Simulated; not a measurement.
# Monolayer T-MgBr2, strain -1 %: surface electronic structure, part 3 of 3

Aim: the bands that angle-resolved photoemission would see on monolayer T-MgBr2, strain -1 %, and the vacuum level.

DFT, PBEsol, plane-wave PAW, scalar-relativistic; PAW set soft_1.

So far, gap on the k-mesh (eV): step 2 (relaxing the atoms) 4.87.

**3. Bands by layer (continued)**

The intensity has structure finer than the step of the table below, so its rows give means over 1 eV, whole bins alone (the curve runs from -15.6 to 1.43 eV). Peaks (eV: height): Br K-beta valence -1.1: 100.0; Br K-beta valence, E along x -1.1: 97.9; Br K-beta valence, E along y -1.1: 97.9; Br K-beta valence, E along z -0.9: 105; Br L3-N1 -13.2: 99.8.

Shapes are the site's partial DOS without matrix elements, which overweights lines from ligand s bands. Table of intensity by emission energy less the core level's binding energy, zero at the valence-band maximum; means over each step; values in % of the unpolarised maximum:

```
emission energy less the core level's binding energy (eV)  Br K-beta valence  Br K-beta valence, E along x  Br K-beta valence, E along y  Br K-beta valence, E along z  Br L3-N1  Mg L2,3
                                                      -15               1.36                          1.33                          1.33                          1.41      17.8     1.61
                                                      -14               1.65                          1.60                          1.60                          1.75      54.9     17.9
                                                      -13               1.95                          1.90                          1.90                          2.06      90.0     19.4
                                                      -12               2.23                          2.20                          2.20                          2.29      38.3     1.86
                                                      -11               2.64                          2.64                          2.64                          2.64      13.0    0.527
                                                      -10               3.26                          3.28                          3.28                          3.22      6.17    0.273
                                                       -9               4.19                          4.23                          4.23                          4.11      3.59    0.184
                                                       -8               5.62                          5.69                          5.69                          5.47      2.36    0.154
                                                       -7               7.96                          8.09                          8.09                          7.69      1.70    0.162
                                                       -6               12.2                          12.4                          12.4                          11.6      1.33    0.228
                                                       -5               20.7                          21.3                          21.3                          19.6      1.22    0.516
                                                       -4               38.7                          39.9                          39.9                          36.4      1.79     13.2
                                                       -3               64.8                          66.2                          66.2                          61.8      3.05     67.9
                                                       -2               86.5                          87.2                          87.2                          85.2      1.65     5.51
                                                       -1               98.0                          95.9                          95.9                           102     0.967     3.48
                                                        0               74.3                          72.0                          72.0                          78.9     0.612    0.627
```

Sums over each group's atoms; left-over states aren't shared out by site. Site centres, by row:

```
  group  element  shell  occupied states  centre of occupied part (eV)  centre up to the window's top (eV)
layer 1       Br     4s            1.941                         -12.9                               -12.4
layer 1       Br     4p            5.672                        -1.485                              -1.143
layer 2       Mg     3s            0.584                        -6.387                               2.103
layer 3       Br     4s            1.941                         -12.9                               -12.4
layer 3       Br     4p            5.672                        -1.485                              -1.143
```

Shapes are the site's partial DOS without matrix elements, which overweights lines from ligand s bands. Emission peaks, by row:

```
                        line  energy (eV)  height (%)
           Br K-beta valence       -1.049         100
Br K-beta valence, E along x       -1.099       97.94
Br K-beta valence, E along y       -1.099       97.94
Br K-beta valence, E along z      -0.8994       104.7
                    Br L3-N1       -13.15         100
                     Mg L2,3        -13.5       35.19
                     Mg L2,3       -3.149         100
```

The spectra weight each projected shell by its atomic cross section (Dirac–Hartree–Slater) and angular factor, for unpolarised light with the analyser at 54.7° from the beam. Broadening, on top of any smearing of the DOS itself: a Gaussian of 0.1 eV and a Lorentzian of 0.05 eV plus 0.03 times the binding energy (full widths), Fermi edge at 77 K. Each atom is damped by exp[−depth/(λ cos θ)], θ = 60° from the normal, λ from the universal curve. Curves are cut 10 eV under the photon energy, above any shell that the free atom's threshold puts out of reach, or at the lower edge of the window: 11.2 eV at 21.2 eV, 15.6 eV at 40.8 eV, 15.6 eV at 1486.7 eV and 15.6 eV at 8047.8 eV. A star in tables and legends marks shells that hold the states left over by the projection (1.2 % of the filled ones), a stand-in for orbitals that the files don't project on. Dipole terms alone, which is rough above 3 keV; no background, satellites or final-state effects.

Share of each shell in the spectrum's area (%), by photon energy:

```
shell  21.2 eV  40.8 eV  1486.7 eV  8047.8 eV
Br 4s      0.0      9.2       32.7       57.2
Br 4p     99.9     89.0       66.6       42.3
Mg 3s      0.1      1.5        0.7        0.4
```

Regions along c: top from 10.2 to 14.6 Å, middle from 8.5 to 9.7 Å.

States with weight above 0.08 nearest the zero at K of the zone, within the window kept, -3.5 to 7.2 eV (levels that the program groups as degenerate share a row):

```
E (eV)  weight, total  weight, top  weight, middle
 -3.05           1.00         0.30            0.15
 -2.53           2.00         0.60            0.34
 -1.91           1.00         0.38            0.04
 -0.77           2.00         0.64            0.26
  6.41           1.00         0.23            0.39
```

States with weight above 0.08 nearest the zero at Γ of the zone, within the window kept, -3.5 to 7.2 eV (levels that the program groups as degenerate share a row):

```
E (eV)  weight, total  weight, top  weight, middle
 -3.08           1.00         0.25            0.31
 -0.64           1.00         0.30            0.12
 -0.33           2.00         0.70            0.15
  0.00           2.00         0.74            0.10
  4.88           1.00         0.29            0.17
  5.98           1.00         0.31            0.12
  7.09           1.00         0.20            0.02
  7.10           1.00         0.34            0.04
```

States with weight above 0.08 nearest the zero at M of the zone, within the window kept, -3.5 to 7.2 eV (levels that the program groups as degenerate share a row):

```
E (eV)  weight, total  weight, top  weight, middle
 -3.55           1.00         0.30            0.16
 -2.99           1.00         0.32            0.14
 -1.35           1.00         0.31            0.17
 -1.15           1.00         0.33            0.11
 -0.71           1.00         0.30            0.16
 -0.48           1.00         0.38            0.04
  5.44           1.00         0.23            0.29
  6.68           1.00         0.28            0.20
  7.11           1.00         0.27            0.27
```

The largest force component on a free atom is 0.050 eV/Å, a little over the usual target of 0.03 eV/Å.

**4. What came out**

| Item | Value |
| --- | --- |
| ionisation potential | 7.27 eV |
| electron affinity (Kohn–Sham) | 2.40 eV |

The valence top of monolayer T-MgBr2, strain -1 % lies 7.27 eV below the vacuum and the lowest empty level 2.40 eV. The gap on the path is direct at Γ. At 21.2 eV the valence spectrum has its highest listed peaks within 10.8 eV at 0.5 eV (Br 4p), 1.4 eV (Br 4p) and 2.9 eV (Br 4p). At 1486.7 eV the valence spectrum has its highest listed peaks within 13 eV at 0.5 eV (Br 4p), 1.4 eV (Br 4p) and 2.9 eV (Br 4p). The shell named is the one with most of the intensity, cross sections included, not always the one with most states there. In the main run, from 1486.7 eV towards hard X-rays the Br 4s share grows by 25 points, as its cross section falls more slowly with photon energy than those of the shells it gains on. The strain counts from the parent's lattice, not from this functional's own. The affinity uses the Kohn–Sham gap, which is too small, so the true affinity is lower and the true ionisation potential usually higher.

What the underlying runs cost (MgBr2, 3 atoms, cutoff 420 eV), all on 4 threads of Intel Xeon at 2.50GHz (Skylake/Cascade Lake), shared host:

| run | level | k-mesh | wall time |
| --- | --- | --- | --- |
| relaxation of atoms | PBEsol+D3(BJ) | 6×6×1 | 13 s |
| SCF, states at listed k-points and DOS | PBEsol | 12×12×1 | 13 s |

[Logs are printed without paths, hosts, clocks, repeated set-up lines and the standing remarks that a program may print on its own settings, such as how far it seeks lower states.]

[Hosts, paths, dates, database ids (printed as entryN), source tags and the programs' standing remarks are cut or masked in the printed files.]

[Maps of the electrostatic potential energy from the program leave out the sawtooth potential of an applied field or a dipole correction, so their vacuum need not be flat; work functions include it.]
